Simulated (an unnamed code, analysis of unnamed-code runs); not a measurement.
# Reproducing a measured hyperfine coupling: H centre (neutral interstitial F) in CaF2

Subject: H centre (neutral interstitial F) in CaF2. Wanted: its hyperfine coupling, in one set-up (HSE06 on PBE structures, 96-site cell, PBE lattice, 420 eV, k: 2x2x2 shifted 0.5 0.5 0.5 then the zone centre alone). The model is a cell of 96 host atoms with 1 F put in. The isotropic coupling follows from the spin density at the nucleus, the nuclear g-factor and the total spin. Exact exchange opens the gap, stiffens bonds and lessens the self-interaction error, at many times the cost.

What was measured. 19F on the interstitial side, contact part, printed as 230 G: 644.6 MHz, by EPR (spin resonance) (quoted in “Geometry and charge distribution of H centres in the fluorite structure”, 1981, S Parker, K S Song, C R A Catlow and A M Stoneham, quoting earlier work (1974)). 19F on the lattice side, contact part, printed as 221 G: 619.4 MHz, by EPR (spin resonance) (quoted in “Geometry and charge distribution of H centres in the fluorite structure”, 1981, S Parker, K S Song, C R A Catlow and A M Stoneham, quoting earlier work (1974)).

Program: the unnamed code. Level of theory: plane-wave PAW DFT, PBE; relaxation of all atoms of a defect supercell. Results are calculated unless marked as measured.

### Step 1. The structure

The cell holds 97 atoms: 32 Ca and 65 F. Its edges and angles: a = 11.021 Å, b = 11.021 Å, c = 11.021 Å, α = 90.0°, β = 90.0°, γ = 90.0°. It derives from CaF2 (space group Fm-3m). Nearest the centre at fractional (0.333, 0.333, 0.333): F97 at 0.81 Å, F12 at 1.16 Å, Ca27 at 2.25 Å, Ca16 at 2.25 Å, Ca50 at 2.25 Å, F6 at 2.38 Å, F7 at 2.38 Å, F8 at 2.38 Å.

The host's primitive cell comes from a first run (plane-wave PAW DFT, PBE; relaxation of the host's cell and atoms): vectors of 3.896, 3.896 and 3.896 Å. That is 13.94 Å³ an atom, 2.7 % over the diffraction cell's volume. The supercell is built on it.

### Step 2. Relaxation, charge 0

Every later number rests on the structure around the defect, so the atoms are relaxed at the host's lattice first.

relax/input.yaml

```yaml
relax:
  f_tol: 0.02
  max_steps: 80
  escape_saddle: false
crystal:
  lattice:
    - [11.02087043, 0.0, 0.0]
    - [0.0, 11.02087043, 0.0]
    - [0.0, 0.0, 11.02087043]
  atoms:
    - { symbol: Ca, position: [0.0, 0.0, 0.0] }
    - { symbol: Ca, position: [0.0, 0.25, 0.25] }
    - { symbol: Ca, position: [0.25, 0.0, 0.25] }
    - { symbol: Ca, position: [0.25, 0.25, 0.0] }
    - { symbol: F, position: [0.125, 0.125, 0.125] }
    - { symbol: F, position: [0.125, 0.375, 0.375] }
    - { symbol: F, position: [0.375, 0.125, 0.375] }
    - { symbol: F, position: [0.375, 0.375, 0.125] }
    - { symbol: F, position: [0.125, 0.125, 0.375] }
    - { symbol: F, position: [0.125, 0.375, 0.125] }
    - { symbol: F, position: [0.375, 0.125, 0.125] }
    - { symbol: F, position: [0.393337934, 0.393337934, 0.393337934] }
[... 3 atom lines left out ...]
    - { symbol: Ca, position: [0.25, 0.25, 0.5] }
    - { symbol: F, position: [0.125, 0.125, 0.625] }
[... 2 atom lines left out ...]
    - { symbol: F, position: [0.375, 0.375, 0.625] }
[... 1 atom line left out ...]
    - { symbol: F, position: [0.125, 0.375, 0.625] }
    - { symbol: F, position: [0.375, 0.125, 0.625] }
    - { symbol: F, position: [0.375, 0.375, 0.875] }
[... 2 atom lines left out ...]
    - { symbol: Ca, position: [0.25, 0.5, 0.25] }
[... 1 atom line left out ...]
    - { symbol: F, position: [0.125, 0.625, 0.125] }
[... 1 atom line left out ...]
    - { symbol: F, position: [0.375, 0.625, 0.375] }
[... 1 atom line left out ...]
    - { symbol: F, position: [0.125, 0.625, 0.375] }
[... 1 atom line left out ...]
    - { symbol: F, position: [0.375, 0.625, 0.125] }
    - { symbol: F, position: [0.375, 0.875, 0.375] }
    - { symbol: Ca, position: [0.0, 0.5, 0.5] }
[... 1 atom line left out ...]
    - { symbol: Ca, position: [0.25, 0.5, 0.75] }
    - { symbol: Ca, position: [0.25, 0.75, 0.5] }
    - { symbol: F, position: [0.125, 0.625, 0.625] }
[... 5 atom lines left out ...]
    - { symbol: F, position: [0.375, 0.625, 0.625] }
[... 2 atom lines left out ...]
    - { symbol: Ca, position: [0.5, 0.25, 0.25] }
[... 2 atom lines left out ...]
    - { symbol: F, position: [0.625, 0.125, 0.125] }
    - { symbol: F, position: [0.625, 0.375, 0.375] }
[... 2 atom lines left out ...]
    - { symbol: F, position: [0.625, 0.125, 0.375] }
    - { symbol: F, position: [0.625, 0.375, 0.125] }
[... 1 atom line left out ...]
    - { symbol: F, position: [0.875, 0.375, 0.375] }
    - { symbol: Ca, position: [0.5, 0.0, 0.5] }
    - { symbol: Ca, position: [0.5, 0.25, 0.75] }
[... 1 atom line left out ...]
    - { symbol: Ca, position: [0.75, 0.25, 0.5] }
[... 5 atom lines left out ...]
    - { symbol: F, position: [0.625, 0.375, 0.625] }
[... 2 atom lines left out ...]
    - { symbol: Ca, position: [0.5, 0.5, 0.0] }
    - { symbol: Ca, position: [0.5, 0.75, 0.25] }
    - { symbol: Ca, position: [0.75, 0.5, 0.25] }
[... 1 atom line left out ...]
    - { symbol: F, position: [0.625, 0.625, 0.125] }
[... 3 atom lines left out ...]
    - { symbol: F, position: [0.625, 0.625, 0.375] }
[... 3 atom lines left out ...]
    - { symbol: Ca, position: [0.5, 0.5, 0.5] }
[... 11 atom lines left out ...]
    - { symbol: F, position: [0.290438, 0.290438, 0.290438] }
basis:
  ecutwfc: 420
  xc_grid: 2
hamiltonian:
  xc: pbe
kpoints:
  mp_grid: { grid: [2, 2, 2], shift: [0.5, 0.5, 0.5] }
magnetization:
  spin_polarized: true
  initial_magnetization: 1
  spin_locking: { lock_magnetization: hard }
scf:
  occupations: { method: fermi_dirac, width: 0.01 }
  max_iter: 120
output:
  forces: true
checkpoint:
  write: "../relax.run"
  compress: false
  write_wavefunctions: true
  write_every: 100000
```

The run is started by

```bash
dft run input.yaml --threads 32 --pin off --max-ram 131891MiB --backend cuda --events-out ev --progress --plain --runs-dir out
```

Numbers of over 12 decimals in the logs are rounded to 6 here.

What it wrote:

```text
[... repeated set-up lines and file paths are left out, and long positions are rounded to six places ...]
Engine: dft, aarch64-unknown-linux-gnu
Pseudopotentials: kind: paw
Pseudopotential: Ca, paw, valence charge 10, recommended cutoff 420 eV (normal), Ca.paw
Pseudopotential: F, paw, valence charge 7, recommended cutoff 420 eV (normal), F.paw
Functional definition: PBE
  parameter kappa = 0.804
  parameter beta = 0.066725
  exchange = pbe_x(kappa = kappa, mu = beta*pi^2/3)
  correlation = pbe_c(beta = beta)
[...]
Crystal: 97 atoms, lattice volume = 1338.590 Å³
Basis set: ecut = 420 eV, 26145 PW (Γ), exchange–correlation on 150×150×150 points (8 copies of the dense FFT grid, shifted against one another)
Bands: 485, of which v1, the nominal top of the filled ones, is band 388 counted from 1 (387 counted from 0)
Symmetry: 6 space group operations
Space group: R3m (ITA 160), of the structure as read, at distance tolerance 1.1e-4 Å
Magnetic group: BNS 160.65 (UNI 1295), of the structure as read, at distance tolerance 1.1e-4 Å
k-points: 2 of 8 (time reversal used)
Non-local potential: Ca, projectors of the file, l = 0: 3, l = 1: 2, l = 2: 2
Non-local potential: F, projectors of the file, l = 0: 2, l = 1: 2, l = 2: 1
PAW form: soft (Blöchl's): semilocal exchange-correlation on the pseudo side does not see the compensation charge
PAW one-centre angular grid: Ca, 110 points (default); XC on 64 Gauss nodes
PAW one-centre angular grid: F, 110 points (default); XC on 64 Gauss nodes
Initial density: superposition of atomic densities (chi_scale 0.1, normalization cell, long waves kept (reshape's long-wave potential 0.35 eV rms))
Starting moments: Σ|m| = 1 μB on 97 of 97 sites
Initial wavefunctions: pseudopotential atomic-orbital guess
[...]
Functional: x = pbe(κ = 0.804, μ = 0.219515), c = pbe(β = 0.066725)
SCF iter   1: F=—  HF=-110977.581766 eV  |Δ(HF+E_count)|=         —  Δρ=8.24e-2 (↑7.94e-2 ↓8.24e-2)  dr2=3.55e2  dr2_m=8.72e-1  M=1.000 μB ∫|m|=1.090 μB  Hψ=10788
preconditioner: auto → Resta (q_TF=auto, 2.491 Å⁻¹)  ε∞=11.8  [insulator: Δε(μ)=0.471 eV  Ē_g=6.113 eV  σ=0.010 eV  W_gap=1.00  n_scr=364 (ndim 8)  ℏωp=20.1 eV  f_vac=0.000  D(μ)=0.00/eV (n_scr^D=0)  ε∞_Penn≈11.8]
spin=Collinear: Resta preconditioning applied to the charge; magnetization (m = ρ↑ − ρ↓) channel mixes plain (no charge-response kernel on spin).
SCF iter   2: F=—  HF=-110905.560143 eV  |Δ(HF+E_count)|=    7.20e1  Δρ=3.23e-2 (↑3.01e-2 ↓3.23e-2)  dr2=7.39e1  dr2_m=7.35e-1  M=1.000 μB ∫|m|=1.091 μB  Hψ=3966
[...]
SCF iter  14: F=-110877.644230 eV  HF=-110877.644232 eV  |Δ(HF+E_count)|=   3.05e-5  Δρ=9.55e-6 (↑8.40e-6 ↓9.55e-6)  dr2=3.50e-6  dr2_m=4.61e-8  M=1.000 μB ∫|m|=1.087 μB  Hψ=4606
SCF 1 converged in 14 iterations: F = -110877.644230 eV  dr2 = 3.50e-6
  greatest PAW one-centre occupation: 0.995 electrons in one spin orbital (limit 2), on the Ca atom at site 84 (counted from 0), in its partial waves of l = 0
relax step   1: F+E_penalty+E_count = -110877.64423021 eV  Δ(F+E_penalty+E_count) = +0.000e0 eV  max|allowed force component| = 1.319e0 eV/Å  Δτ_max = 0.0000 Å  (14 SCF iters, dr2 threshold 1.00e-5 eV, accepted)
[... the SCF cycles and remarks between the steps are left out from here to the last step ...]
relax step   2: F+E_penalty+E_count = -110878.16161349 eV  Δ(F+E_penalty+E_count) = -5.174e-1 eV  max|allowed force component| = 6.749e-1 eV/Å  Δτ_max = 0.1816 Å  (8 SCF iters, dr2 threshold 1.00e-4 eV, accepted)
relax step   3: F+E_penalty+E_count = -110878.38684954 eV  Δ(F+E_penalty+E_count) = -2.252e-1 eV  max|allowed force component| = 4.018e-1 eV/Å  Δτ_max = 0.2000 Å  (8 SCF iters, dr2 threshold 2.85e-5 eV, accepted)
relax step   4: F+E_penalty+E_count = -110878.46401818 eV  Δ(F+E_penalty+E_count) = -7.717e-2 eV  max|allowed force component| = 1.273e-1 eV/Å  Δτ_max = 0.1815 Å  (8 SCF iters, dr2 threshold 4.23e-5 eV, accepted)
relax step   5: F+E_penalty+E_count = -110878.48391550 eV  Δ(F+E_penalty+E_count) = -1.990e-2 eV  max|allowed force component| = 3.795e-2 eV/Å  Δτ_max = 0.0628 Å  (8 SCF iters, dr2 threshold 1.62e-6 eV, accepted)
relax step   6: F+E_penalty+E_count = -110878.43785842 eV  Δ(F+E_penalty+E_count) = +4.606e-2 eV  max|allowed force component| = 2.316e-1 eV/Å  Δτ_max = 0.0987 Å  (10 SCF iters, rejected (line search))
[...]
SCF iter   4: F=—  HF=-110878.494247 eV  |Δ(HF+E_count)|=   9.59e-4  Δρ=2.74e-4 (↑1.61e-4 ↓2.74e-4)  dr2=1.28e-3  dr2_m=1.37e-4  M=1.000 μB ∫|m|=1.092 μB  Hψ=3004
SCF iter   5: F=—  HF=-110878.489514 eV  |Δ(HF+E_count)|=   4.73e-3  Δρ=1.39e-4 (↑7.13e-5 ↓1.39e-4)  dr2=3.68e-4  dr2_m=3.29e-5  M=1.000 μB ∫|m|=1.092 μB  Hψ=2992
[...]
SCF iter   8: F=—  HF=-110878.491070 eV  |Δ(HF+E_count)|=   4.14e-6  Δρ=5.88e-6 (↑4.39e-6 ↓5.88e-6)  dr2=6.65e-7  dr2_m=4.88e-8  M=1.000 μB ∫|m|=1.092 μB  Hψ=2990
SCF iter   9: F=—  HF=-110878.491070 eV  |Δ(HF+E_count)|=   2.03e-7  Δρ=2.03e-6 (↑1.84e-6 ↓2.03e-6)  dr2=1.23e-7  dr2_m=5.59e-9  M=1.000 μB ∫|m|=1.092 μB  Hψ=2994
SCF iter  10: F=-110878.491070 eV  HF=-110878.491070 eV  |Δ(HF+E_count)|=   1.37e-7  Δρ=1.18e-6 (↑1.04e-6 ↓1.18e-6)  dr2=4.13e-8  dr2_m=9.57e-10  M=1.000 μB ∫|m|=1.092 μB  Hψ=4928
SCF 7 converged in 10 iterations: F = -110878.491070 eV  dr2 = 4.13e-8
relax step   7: F+E_penalty+E_count = -110878.49107011 eV  Δ(F+E_penalty+E_count) = -7.155e-3 eV  max|allowed force component| = 1.643e-2 eV/Å  Δτ_max = 0.0423 Å  (10 SCF iters, accepted)
[...]
NSCF: frozen V_eff on 2 k-points
the band table was solved once a step of the walk had ended and its energy, with any forces and stress, was formed, with the checks that follow a solve (9377 applications of the Hamiltonian). They found nothing against the state; [...]
SCF converged after 10 iterations
Stability checked in part: among states of this total moment the steps that led to this state did not find it unstable. No probe was made; neither looks for a lower state of another moment (fixed_total_moment; see scf.lower_state_search)
Magnetization: 1.0000 μB (388.0000 up, 387.0000 down)
Absolute magnetization: 1.0941 μB (∫|ρ↑−ρ↓|, with the PAW one-centre terms)
Spin contamination: 0.0020 ħ² per cell (⟨S²⟩ above its minimum at these occupations)
Per-site moments (μB) at R_I (Å): [(0.000519743, 0.978892), (-0.000439488, 0.975177), (-0.000439488, 0.975177), [... 6 left out ...]
Free energy (F): -110878.491070 eV
Harris-Foulkes:  -110878.491070 eV  (|F-HF|=1.15e-9)
Internal energy: -110878.491070 eV  (E = F + TS)
E sigma→0 (E₀):  -110878.491070 eV
Fermi energy:    3.377212 (↑ 6.871762, ↓ 3.377197) eV
--- Per-component energies (eV) ---
  E_band       = -6164.588338
  E_kinetic    = 22384.142705
  E_local      = -58333.250456  (includes V_loc(G=0)·N_el)
  E_nonlocal   = 6795.125599
  E_hartree    = 20777.903714
  E_xc         = -9641.127160
  E_vxc        = -12206.434931  (∫ρ·V_xc dr)
  E_paw        = -40502.536741  (= ΣΔE_a)
  E_vpaw       = -6360.114558  (= ΣTr[D̂ρ^β])
  E_aug_tail   = 0.132925  (compensation charges beyond the density's cutoff)
  E_ewald      = -52358.881657
  E_smearing   = -0.000000  (= −TS)
  E_closure    = 0.000000  (closes the sum)
  Σ components = -110878.491070   (vs F -110878.491070, Δ=0.00e0)
--- Forces (eV/Å), atoms counted from 1 ---
  atom   1  Ca    -0.01083125    -0.01083125    -0.01083125
  atom   2  Ca    -0.00749925     0.00470323     0.00470323
  [... 3 atoms left out ...]
  atom   6  F      0.00027186    -0.00347673    -0.00347673
  [... 91 more lines of this table ...]
  max |Σ_I F_I| component: 2.54e-5 eV/Å
--- Band table (eV) ---
  k-point 0 ↑: bands = ["-33.1319", "-33.1251", "-33.1251", "-33.0806", "-33.0742", "-33.0742", "-33.0596", "-33.0369", "-33.0127", [... rest cut ...]
  k-point 1 ↑: bands = ["-33.1319", "-33.1251", "-33.1251", "-33.0806", "-33.0742", "-33.0742", "-33.0596", "-33.0369", "-33.0128", [... rest cut ...]
--- Relaxed structure (7 steps of the walk, 6 accepted, 0 SCFs on fresh bases) ---
  F+E_penalty+E_count = -110878.49107011 eV   max|allowed force component| = 1.643e-2 eV/Å
  atoms:
    - { symbol: Ca, position: [0.001021, 0.001021, 0.001021] }
    - { symbol: Ca, position: [0.001729, 0.253349, 0.253349] }
    [... 3 atoms left out ...]
    - { symbol: F, position: [0.113939, 0.382622, 0.382622] }
  [... 91 more lines of this table ...]
```

It took 12 s on 1 × NVIDIA GB200 with 32 threads of Arm Neoverse V2, shared host; peak memory 3.6 GiB; 44 s of CPU time.

(Continued in part 2 of 2.)

[Logs are printed without paths, hosts, clocks, repeated set-up lines and the standing remarks that a program may print on its own settings, such as how far it seeks lower states.]

[Hosts, paths, dates, database ids (printed as entryN), source tags and the programs' standing remarks are cut or masked in the printed files.]

[For some hosts the program warned that the k-mesh of the response run may be too coarse for force constants and the static dielectric constant; such warnings are not shown here.]
